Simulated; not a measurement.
## MnH2O2 (model structure): what the settings do to the optical spectrum

Aim: to see which settings the spectrum of MnH2O2 (model structure) depends on, and what each costs. The structure is a model built here, which may or may not match a known phase.

Method: DFT, PBE+U, plane-wave PAW, default files, scalar-relativistic, independent-particle optical response without local fields.

### Step 1. Starting point

The cell holds 5 atoms: 1 Mn, 2 O and 2 H. Cell: a = 3.164 Å, b = 3.164 Å, c = 31.699 Å, α = 90.0°, β = 90.0°, γ = 59.8°. All Mg replaced by Mn in a single layer of MgH2O2. Vacuum lies along c. The height across the vacuum is the one that the program set for its solve, not the one typed.

Coordinates:

```cif
data_structure
_symmetry_space_group_name_H-M 'P 1'
_symmetry_Int_Tables_number 1
_cell_length_a 3.1637
_cell_length_b 3.1637
_cell_length_c 31.6994
_cell_angle_alpha 90.000
_cell_angle_beta 90.000
_cell_angle_gamma 59.781
_cell_volume 274.16
loop_
_atom_site_label
_atom_site_type_symbol
_atom_site_fract_x
_atom_site_fract_y
_atom_site_fract_z
_atom_site_occupancy
Mn1 Mn 0.32734 0.33081 0.31501 1
O2 O 0.00000 0.00000 0.34793 1
O3 O 0.65815 0.65815 0.28208 1
H4 H 0.91421 0.07617 0.37731 1
H5 H 0.58199 0.74394 0.25271 1
```

### Step 2. Relaxation

Spectra hang on bond lengths, so the cell is first brought to its minimum.

This step: DFT, PBE+U, plane-wave PAW, default files, scalar-relativistic, relaxation.

Contents of input.yaml:

```yaml
crystal:
  lattice:
    - [3.16369879, 0.0, 0.0]
    - [1.59233085, 2.73376525, 0.0]
    - [0.0, 0.0, 19.97103023]
  atoms:
    - { symbol: Mn, position: [0.32734111, 0.33081311, 0.5], spin: 4.0 }
    - { symbol: O, position: [0.0, 0.0, 0.55225591] }
    - { symbol: O, position: [0.65815421, 0.65815421, 0.44774409] }
    - { symbol: H, position: [0.91421383, 0.07616783, 0.59888556] }
    - { symbol: H, position: [0.58198638, 0.74394038, 0.40111444] }
  periodic: [true, true, false]
magnetization:
  spin_polarized: true
kpoints:
  mp_grid: { grid: [10, 10, 1] }
scf:
  occupations: { method: fermi_dirac, width: 0.05 }
hamiltonian:
  xc: pbe
  pseudopotentials: { kind: paw }
  hubbard: [{ species: Mn, l: d, u_eff: 3.9 }]
output:
  forces: true
  stress: true
relax:
  f_tol: 0.02
  max_steps: 50
  cell: {}
```

Launch:

```sh
dft run input.yaml --threads 4 --pin off --max-ram 8192MiB --backend cpu --events-out ev --progress --plain --runs-dir out
```

Numbers of over 12 decimals in the logs are rounded to 6 here.

The log of the run:

```text
[...]
cell:  # Å, volume = 315.5303 Å³
    - [3.390500, -0.00602453, 0]
    - [1.701277, 2.932777, 0]
    - [0, 0, 31.699386]
  atoms:
    - { symbol: Mn, position: [0.296345, 0.361809, 0.315007] }
    - { symbol: O, position: [-0.036966, 0.028498, 0.348706] }
    - { symbol: O, position: [0.629656, 0.695120, 0.281307] }
    - { symbol: H, position: [0.962976, 0.028470, 0.379203] }
    - { symbol: H, position: [0.629684, 0.695178, 0.250810] }
[key lines of the parts left out:]
SCF converged after 9 iterations
Magnetization: 5.0000 μB (17.0000 up, 12.0000 down)
Free energy (F): -5065.388602 eV
Fermi energy:    -2.339886 eV
P = ½ c Tr σ = 0.0241 N/m
```

Run time: 72 s. Hardware: 4 threads of Intel Xeon Platinum 8488C (Sapphire Rapids), shared host; peak memory 0.99 GiB; 4.2 min of CPU time.

With the open boundary the program solves in a cell lengthened to 31.7 Å along the normal; volumes below are of that cell.

Relaxation path:

```csv
step,energy less that of the first step (eV),largest force component (eV/Å),volume (Å³)
1,0.0000,1.3161,274.16
2,-0.2905,0.4827,289.49
3,-0.3648,0.2527,306.22
4,-0.3440,1.1849,307.75
5,-0.3698,0.0766,306.93
6,-0.3753,0.0069,308.62
7*,-0.4270,0.0148,308.62
8,-0.4283,0.0966,313.98
9,-0.4276,0.0016,315.53
10*,-0.4332,0.0003,315.53
10*,-0.4332,0.0003,315.53
```

Relaxation steps marked * repeat the geometry before them on a plane-wave basis chosen anew for their cell, so energy and pressure can jump there. Relaxation step 4 was tried and not accepted.

Forces are held to the 2 operations that the run works with; a distortion that breaks them can't arise in this run.

```csv
cell as run,before,after,change
a (Å),3.164,3.391,+7.2 %
b (Å),3.164,3.391,+7.2 %
γ (°),59.78,59.98,+0.3 %
```

The atoms that moved most (Å, along periodic axes as changes of fractional coordinates times the final cell, across vacuum about the mean position):

```csv
atom,dx,dy,dz,length
H5,0.079,-0.143,-0.060,0.174
H4,0.084,-0.140,0.060,0.174
O2,-0.077,0.084,0.025,0.116
O3,-0.034,0.109,-0.025,0.116
Mn1,-0.052,0.091,0.000,0.105
```

Final coordinates:

```cif
data_structure
_symmetry_space_group_name_H-M 'P 1'
_symmetry_Int_Tables_number 1
_cell_length_a 3.3905
_cell_length_b 3.3905
_cell_length_c 31.6994
_cell_angle_alpha 90.000
_cell_angle_beta 90.000
_cell_angle_gamma 59.984
_cell_volume 315.53
loop_
_atom_site_label
_atom_site_type_symbol
_atom_site_fract_x
_atom_site_fract_y
_atom_site_fract_z
_atom_site_occupancy
Mn1 Mn 0.29634 0.36181 0.31501 1
O2 O 0.96303 0.02850 0.34871 1
O3 O 0.62966 0.69512 0.28131 1
H4 H 0.96298 0.02847 0.37920 1
H5 H 0.62968 0.69518 0.25081 1
```

The relaxation ends with a largest force component of 3.4e-4 eV/Å.

### Step 3. Spectrum

The spectrum is a sum over vertical transitions between filled and empty bands at the fixed density, so many empty bands are needed.

This step: DFT, PBE+U, plane-wave PAW, default files, scalar-relativistic, independent-particle optical response without local fields.

Contents of input.yaml:

```yaml
crystal:
  lattice:
    - [3.3904999965, -0.0060245319, 0.0]
    - [1.7012770313, 2.9327773498, 0.0]
    - [0.0, 0.0, 19.07]
  atoms:
    - { symbol: Mn, position: [0.2963448491, 0.3618093629, 0.5], spin: 4.0 }
    - { symbol: O, position: [-0.0369655249, 0.0284981988, 0.5560172469] }
    - { symbol: O, position: [0.6296560132, 0.6951197369, 0.4439827531] }
    - { symbol: H, position: [0.9629762406, 0.02847026, 0.6067116715] }
    - { symbol: H, position: [0.629683952, 0.6951779714, 0.3932883285] }
magnetization:
  spin_polarized: true
kpoints:
  mp_grid: { grid: [9, 9, 1] }
scf:
  occupations: { method: gaussian, width: 0.02 }
hamiltonian:
  xc: pbe
  pseudopotentials: { kind: paw }
  hubbard: [{ species: Mn, l: d, u_eff: 3.9 }]
output:
  optics:
    e_range: [0, 12]
    de: 0.05
    sigma: 0.1
    nscf_kmesh: { grid: [12, 12, 1] }
    bands: { spectra_wanted_up_to: 12 }
```

The log of the run:

```text
[...]
Crystal: 5 atoms, lattice volume = 189.820 Å³
Basis set: ecut = 420 eV, 3723 PW (Γ)
Bands: 22, of which v1, the nominal top of the filled ones, is band 15 counted from 1 (14 counted from 0)
[...]
k-points: 25 of 81 (time reversal used)
[...]
SCF 1 converged in 15 iterations: F = -5065.388558 eV  dr2 = 8.08e-13
[...]
SCF converged after 15 iterations
Magnetization: 5.0000 μB (17.0000 up, 12.0000 down)
[...]
Free energy (F): -5065.388558 eV
[...]
Fermi energy:    -0.228147 eV
[...]
(head of the table of spectra)
# eps_inf(xx yy zz) = 1.585595 1.585574 1.533866
# eps_inf_bands = all
# eps_inf_summed_bands(xx yy zz) = 1.524924 1.524904 1.484404
# eps_inf_completed(xx yy zz) = 1.585595 1.585574 1.533866
# k_sum = mesh_cells
# eps2_relative_error = 0.0013
# eps_inf_relative_error = 0.0055
# f_sum_n_eff(xx yy zz) = 10.072838 10.072691 12.178541 of n_electrons = 29.000000
# f_sum_n_eff_momentum_only(xx yy zz) = 7.823698 7.824478 9.849816
# n_bands = 48
# n_bands_set_by = photon_energy
# valid_up_to_ev = 16.757953
# evaluated_top_ev = 101.400000
# all_electron_strengths = true
# band_completion = completed
# lanczos_steps = 9
# wanted_up_to_ev = 12.000000
# change_inside_cells = 0.0008 (estimated)
```

Wall time 36 s (4 threads); peak memory 1.7 GiB; 2.3 min of CPU time.

This step gave:

```
magnetization                                         : 5.000 μB
absolute magnetization                                : 5.000 μB
site moments                                          : 4.314, 0.02409, 0.02409, 0.003072, 0.003072 μB
static polarisability along x                         : 0.8887 Å
onset (0.5 % absorbance, or the direct gap if higher) : 3.488 eV
least direct gap on the mesh                          : 1.538 eV
bands summed                                          : 48
spectra valid up to                                   : 16.76 eV
program's estimate of the k-sum error in Im epsilon   : 0.13 %
electrons in the f-sum                                : 10.07
```

The absorbance of the free sheet, E ∥ x or y has structure finer than the step of the table below, so its rows give means over 0.5 eV, whole bins alone (the curve runs from 0 to 12 eV). Peaks (eV: height): 8.25: 5.65, 8.70: 6.00, 9.95: 3.93.

Absorbance of the free sheet, E ∥ x or y against photon energy; means over each step:

```csv
photon energy (eV),"absorbance of the free sheet, E ∥ x or y (%)"
1.0,0
1.5,0.0119
2.0,0.130
2.5,0.419
3.0,0.342
3.5,0.738
4.0,1.45
4.5,1.15
5.0,1.06
5.5,1.40
6.0,1.48
6.5,2.59
7.0,3.73
7.5,4.18
8.0,5.17
8.5,4.96
9.0,5.46
9.5,3.56
10.0,3.58
10.5,3.41
11.0,4.81
11.5,5.43
```

### Step 4. Functional LDA

The cell stays as it is, so only the potential changes with the functional.

This step: DFT, LDA+U, plane-wave PAW, default files, scalar-relativistic, independent-particle optical response without local fields.

input.yaml, as its differences from that of step 3:

```diff
@@ -18,3 +18,3 @@
 hamiltonian:
-  xc: pbe
+  xc: lda
   pseudopotentials: { kind: paw }
```

The log of the run:

```text
[...]
Crystal: 5 atoms, lattice volume = 189.820 Å³
Basis set: ecut = 420 eV, 3723 PW (Γ)
Bands: 22, of which v1, the nominal top of the filled ones, is band 15 counted from 1 (14 counted from 0)
[...]
k-points: 25 of 81 (time reversal used)
[...]
SCF 1 converged in 16 iterations: F = -4981.915793 eV  dr2 = 1.22e-12
[...]
SCF converged after 16 iterations
Magnetization: 5.0000 μB (17.0000 up, 12.0000 down)
[...]
Free energy (F): -4981.915793 eV
[...]
Fermi energy:    -0.440228 eV
[...]
(head of the table of spectra)
# eps_inf(xx yy zz) = 1.626938 1.626907 1.550065
# eps_inf_bands = all
# eps_inf_summed_bands(xx yy zz) = 1.565526 1.565498 1.499496
# eps_inf_completed(xx yy zz) = 1.626938 1.626907 1.550065
# k_sum = mesh_cells
# eps2_relative_error = 0.0015
# eps_inf_relative_error = 0.0054
# f_sum_n_eff(xx yy zz) = 10.118588 10.118136 12.129387 of n_electrons = 29.000000
# f_sum_n_eff_momentum_only(xx yy zz) = 7.936232 7.936412 9.844913
# n_bands = 47
# n_bands_set_by = photon_energy
# valid_up_to_ev = 16.725186
# evaluated_top_ev = 100.700000
# all_electron_strengths = true
# band_completion = completed
# lanczos_steps = 9
# wanted_up_to_ev = 12.000000
# change_inside_cells = 0.0008 (estimated)
```

The job ended after 37 s (4 threads; peak memory 1.7 GiB; 2.4 min of CPU time).

Read-outs, printed or worked out from the files:

- site moments: 4.288, 0.02476, 0.02476, 0.002712, 0.002712 μB
- static polarisability along x: 0.9514 Å
- onset (0.5 % absorbance, or the direct gap if higher): 2.294 eV
- strongest absorbance peak: 11.84 eV
- peak absorbance: 7.133 %
- least direct gap on the mesh: 1.496 eV
- bands summed: 47
- spectra valid up to: 16.73 eV
- program's estimate of the k-sum error in Im epsilon: 0.15 %
- electrons in the f-sum: 10.12

The absorbance of the free sheet has structure finer than the step of the table below, so its rows give means over 0.5 eV, whole bins alone (the curve runs from 0 to 12 eV). Peaks (eV: height): base run 8.25: 5.65, 8.70: 6.00, 9.95: 3.93; functional LDA 7.95: 5.96, 8.55: 5.81, 9.85: 4.23, 11.85: 7.13.

The runs together. The absorbance of the free sheet by photon energy; means over each step:

```csv
photon energy (eV),base run (%),functional LDA (%)
1.0,0,0
1.5,0.0119,0.0169
2.0,0.130,0.128
2.5,0.419,0.517
3.0,0.342,0.429
3.5,0.738,0.827
4.0,1.45,1.66
4.5,1.15,1.35
5.0,1.06,1.19
5.5,1.40,1.58
6.0,1.48,1.84
6.5,2.59,3.42
7.0,3.73,3.94
7.5,4.18,4.73
8.0,5.17,5.36
8.5,4.96,5.06
9.0,5.46,4.80
9.5,3.56,3.58
10.0,3.58,3.88
10.5,3.41,3.76
11.0,4.81,5.23
11.5,5.43,6.23
```

The static polarisability goes from 0.889 to 0.951 Å, the least direct gap goes from 1.54 to 1.50 eV and the onset goes from 3.49 to 2.29 eV, at about the same cost.

### Step 5. Line width, 0.03 eV

The broadening is typed; it stands in for lifetimes and for the finite mesh, and it sets peak heights.

This step: DFT, PBE+U, plane-wave PAW, default files, scalar-relativistic, independent-particle optical response without local fields.

input.yaml, as its differences from that of step 4:

```diff
@@ -18,3 +18,3 @@
 hamiltonian:
-  xc: lda
+  xc: pbe
   pseudopotentials: { kind: paw }
@@ -25,3 +25,3 @@
     de: 0.05
-    sigma: 0.1
+    sigma: 0.03
     nscf_kmesh: { grid: [12, 12, 1] }
```

The log of the run:

```text
[...]
Crystal: 5 atoms, lattice volume = 189.820 Å³
Basis set: ecut = 420 eV, 3723 PW (Γ)
Bands: 22, of which v1, the nominal top of the filled ones, is band 15 counted from 1 (14 counted from 0)
[...]
k-points: 25 of 81 (time reversal used)
[...]
SCF 1 converged in 15 iterations: F = -5065.388558 eV  dr2 = 8.08e-13
[...]
SCF converged after 15 iterations
Magnetization: 5.0000 μB (17.0000 up, 12.0000 down)
[...]
Free energy (F): -5065.388558 eV
[...]
Fermi energy:    -0.228147 eV
[...]
(head of the table of spectra)
# eps_inf(xx yy zz) = 1.585723 1.585699 1.533810
# eps_inf_bands = all
# eps_inf_summed_bands(xx yy zz) = 1.523173 1.523152 1.482451
# eps_inf_completed(xx yy zz) = 1.585723 1.585699 1.533810
# k_sum = mesh_cells
# eps2_relative_error = 0.0010
# eps_inf_relative_error = 0.0055
# f_sum_n_eff(xx yy zz) = 9.957130 9.956600 12.037882 of n_electrons = 29.000000
# f_sum_n_eff_momentum_only(xx yy zz) = 7.732554 7.733104 9.735367
# n_bands = 47
# n_bands_set_by = photon_energy
# valid_up_to_ev = 16.783552
# evaluated_top_ev = 100.900000
# all_electron_strengths = true
# band_completion = completed
# lanczos_steps = 9
# wanted_up_to_ev = 12.000000
# change_inside_cells = 0.0008 (estimated)
```

Elapsed: 39 s, on 4 threads; peak memory 1.7 GiB; 2.5 min of CPU time.

Numbers from this step:

| Quantity | Value |
| --- | --- |
| site moments | 4.314, 0.02409, 0.02409, 0.003072, 0.003072 μB |
| static polarisability along x | 0.8889 Å |
| onset (0.5 % absorbance, or the direct gap if higher) | 2.248 eV |
| least direct gap on the mesh | 1.538 eV |
| spectra valid up to | 16.78 eV |
| program's estimate of the k-sum error in Im epsilon | 0.1 % |
| electrons in the f-sum | 9.957 |

The absorbance of the free sheet has structure finer than the step of the table below, so its rows give means over 0.25 eV, whole bins alone (the curve runs from 0 to 12 eV). Peaks (eV: height): base run 8.250: 5.65, 8.700: 6.00, 9.950: 3.93; line width, 0.03 eV 6.850: 4.74, 7.100: 4.47, 8.300: 6.10, 8.700: 6.91, 9.950: 4.18, 11.100: 5.35, 11.800: 7.09.

The runs together. The absorbance of the free sheet by photon energy; means over each step:

```csv
photon energy (eV),base run (%),"line width, 0.03 eV (%)"
1.25,1.3e-5,0
1.50,0.00664,0.00483
1.75,0.0458,0.0466
2.00,0.0942,0.0836
2.25,0.361,0.379
2.50,0.424,0.422
2.75,0.371,0.370
3.00,0.340,0.340
3.25,0.326,0.324
3.50,0.630,0.597
3.75,1.46,1.51
4.00,1.43,1.42
4.25,1.33,1.34
4.50,1.14,1.13
4.75,1.01,1.00
5.00,0.992,0.970
5.25,1.38,1.40
5.50,1.43,1.43
5.75,1.29,1.26
6.00,1.53,1.55
6.25,1.70,1.63
6.50,2.61,2.64
6.75,3.66,3.77
7.00,3.63,3.56
7.25,3.73,3.70
7.50,4.14,4.11
7.75,4.78,4.84
8.00,5.09,5.04
8.25,5.41,5.55
8.50,4.43,4.15
8.75,5.75,5.91
9.00,5.54,5.56
9.25,4.58,4.59
9.50,3.48,3.47
9.75,3.31,3.24
10.00,3.74,3.80
10.25,3.21,3.21
10.50,3.25,3.18
10.75,4.30,4.36
11.00,4.83,4.84
11.25,4.95,4.92
11.50,5.27,5.23
11.75,6.53,6.61
```

The static polarisability stays at 0.889 Å, the least direct gap stays at 1.54 eV and the onset goes from 3.49 to 2.25 eV, at about the same cost.

### Step 6. A changed input

In this try the input is made faulty on purpose, to show what that does.

input.yaml, as its differences from that of step 5:

```diff
@@ -17,2 +17,3 @@
   occupations: { method: gaussian, width: 0.02 }
+  max_iter: 60
 hamiltonian:
@@ -25,4 +26,5 @@
     de: 0.05
-    sigma: 0.03
-    nscf_kmesh: { grid: [12, 12, 1] }
+    sigma: 0.1
+    nscf_kmesh: { grid: [1, 1, 1] }
     bands: { spectra_wanted_up_to: 12 }
+    kdotp_interpolation: "off"
```

The log of the run:

```text
[...]
Crystal: 5 atoms, lattice volume = 189.820 Å³
Basis set: ecut = 420 eV, 3723 PW (Γ)
Bands: 22, of which v1, the nominal top of the filled ones, is band 15 counted from 1 (14 counted from 0)
Symmetry: 2 space group operations
[...]
k-points: 25 of 81 (time reversal used)
[...]
Starting moments: Σ|m| = 4 μB on 1 of 5 sites
[...]
SCF iter   1: F=—  HF=-5068.305068 eV  |F-HF|=—  |Δ(HF+E_count)|=         —  Δρ=5.02e-2 (↑5.02e-2 ↓4.35e-2)  dr2=1.22e1  dr2_m=1.31e0  M=5.000 μB ∫|m|=5.000 μB  β_m=1.00  ethr=3.10e-3  ⟨swp⟩=7.7  Hψ=6016  notcnv=0
[...]
SCF iter  15: F=-5065.388558 eV  HF=-5065.388558 eV  |F-HF|=3.64e-12  |Δ(HF+E_count)|=  1.03e-10  Δρ=4.35e-8 (↑4.25e-8 ↓4.35e-8)  dr2=8.08e-13  dr2_m=2.83e-12  M=5.000 μB ∫|m|=5.000 μB  ethr=1.00e-12  ⟨swp⟩=11.1  Hψ=5067  notcnv=0
SCF 1 converged in 15 iterations: F = -5065.388558 eV  dr2 = 8.08e-13
[...]
NSCF: frozen V_eff on 1 k-points
WARN: output.optics: on 1 of the rows wanted, those up to 12.000 eV, the energy-loss function is not bounded in the bands left out, and is left empty along some axis. In full: what the bands over the 48 summed would add to eps1, eps2 and the energy-loss function is held between a lower and an upper bound (13 Lanczos steps). eps1, eps2 and their loss function (loss_summed_bands) are given on every row as the summed ba [...]
SCF converged after 15 iterations
Magnetization: 5.0000 μB (17.0000 up, 12.0000 down)
Absolute magnetization: 5.0002 μB (∫|ρ↑−ρ↓|, with the PAW one-centre terms)
[...]
Per-site moments (μB) at R_I (Å): [(4.313539, 0.919795), (0.024089, 0.398781), (0.024089, 0.398781), (0.00307218, 0.398781), (0.00307218, 0.398781)]
Free energy (F): -5065.388558 eV
[...]
Internal energy: -5065.388558 eV  (E = F + TS)
E sigma→0 (E₀):  -5065.388558 eV
Fermi energy:    -0.228147 eV
[...]
--- Band table (eV; the first three rows and the last of 50) ---
  k-point 0 ↑: bands = [... 11 lower, -4.2770, -4.0223, -3.0139, -3.0129, -0.9975, -0.9971, 0.5408, 1.2000, ... 3 higher]
  k-point 1 ↑: bands = [... 11 lower, -4.3786, -4.0782, -3.1525, -2.9646, -1.2896, -1.0495, 0.8822, 1.4402, ... 3 higher]
  k-point 2 ↑: bands = [... 11 lower, -4.5325, -4.1661, -3.3085, -2.9765, -1.8855, -1.1343, 1.6904, 2.0613, ... 3 higher]
  k-point 24 ↓: bands = [... 11 lower, -3.5236, 3.4890, 4.1471, 4.2934, 4.3841, 4.6327, 5.0767, 5.3594, ... 3 higher]
Occupation matrices written to <dir>
```

The job ended after 6.5 s (4 threads; peak memory 0.67 GiB; 23 s of CPU time).

The run finished. A setting was moved off its sound value on purpose, so it serves as a test and not as the result.

The fault put into the input: one k-point with the interpolation off (output.optics.kdotp_interpolation = "off" and output.optics.nscf_kmesh.grid = [1, 1, 1]).

The cure is to go back to the base run's input.

The static polarisability goes from 0.889 to 3.46 Å and the least direct gap stays at 1.54 eV, in 18 % of the base run's time.

The absorbance of the free sheet has structure finer than the step of the table below, so its rows give means over 0.25 eV, whole bins alone (the curve runs from 0 to 12 eV). Peaks (eV: height): sound run 8.250: 5.65, 8.700: 6.00, 9.950: 3.93; this run 2.200: 18.1, 3.600: 34.3, 5.850: 23.8, 6.350: 31.5, 6.800: 18.5, 9.000: 20.2, 10.650: 19.8.

The runs together. Table of absorbance of the free sheet by photon energy; means over each step:

```csv
photon energy (eV),sound run (%),this run (%)
1.25,1.3e-5,0
1.50,0.00664,0
1.75,0.0458,1.6e-4
2.00,0.0942,2.43
2.25,0.361,11.0
2.50,0.424,0.183
2.75,0.371,0
3.00,0.340,0
3.25,0.326,0.340
3.50,0.630,22.3
3.75,1.46,20.2
4.00,1.43,6.58
4.25,1.33,2.20
4.50,1.14,3.6e-4
4.75,1.01,0.00609
5.00,0.992,3.54
5.25,1.38,8.88
5.50,1.43,0.377
5.75,1.29,12.9
6.00,1.53,5.85
6.25,1.70,14.9
6.50,2.61,11.0
6.75,3.66,10.9
7.00,3.63,6.44
7.25,3.73,1.49
7.50,4.14,6.28
7.75,4.78,6.03
8.00,5.09,2.48
8.25,5.41,7.92
8.50,4.43,6.64
8.75,5.75,6.32
9.00,5.54,14.9
9.25,4.58,3.18
9.50,3.48,0.00200
9.75,3.31,0
10.00,3.74,0
10.25,3.21,0.0113
10.50,3.25,7.70
10.75,4.30,14.3
11.00,4.83,5.93
11.25,4.95,3.64
11.50,5.27,0.398
11.75,6.53,5.15
```

(Part 1 of 2 ends here.)

[Logs are printed without paths, hosts, clocks, repeated set-up lines and the standing remarks that a program may print on its own settings, such as how far it seeks lower states.]

[Hosts, paths, dates, database ids (printed as entryN), source tags and the programs' standing remarks are cut or masked in the printed files.]
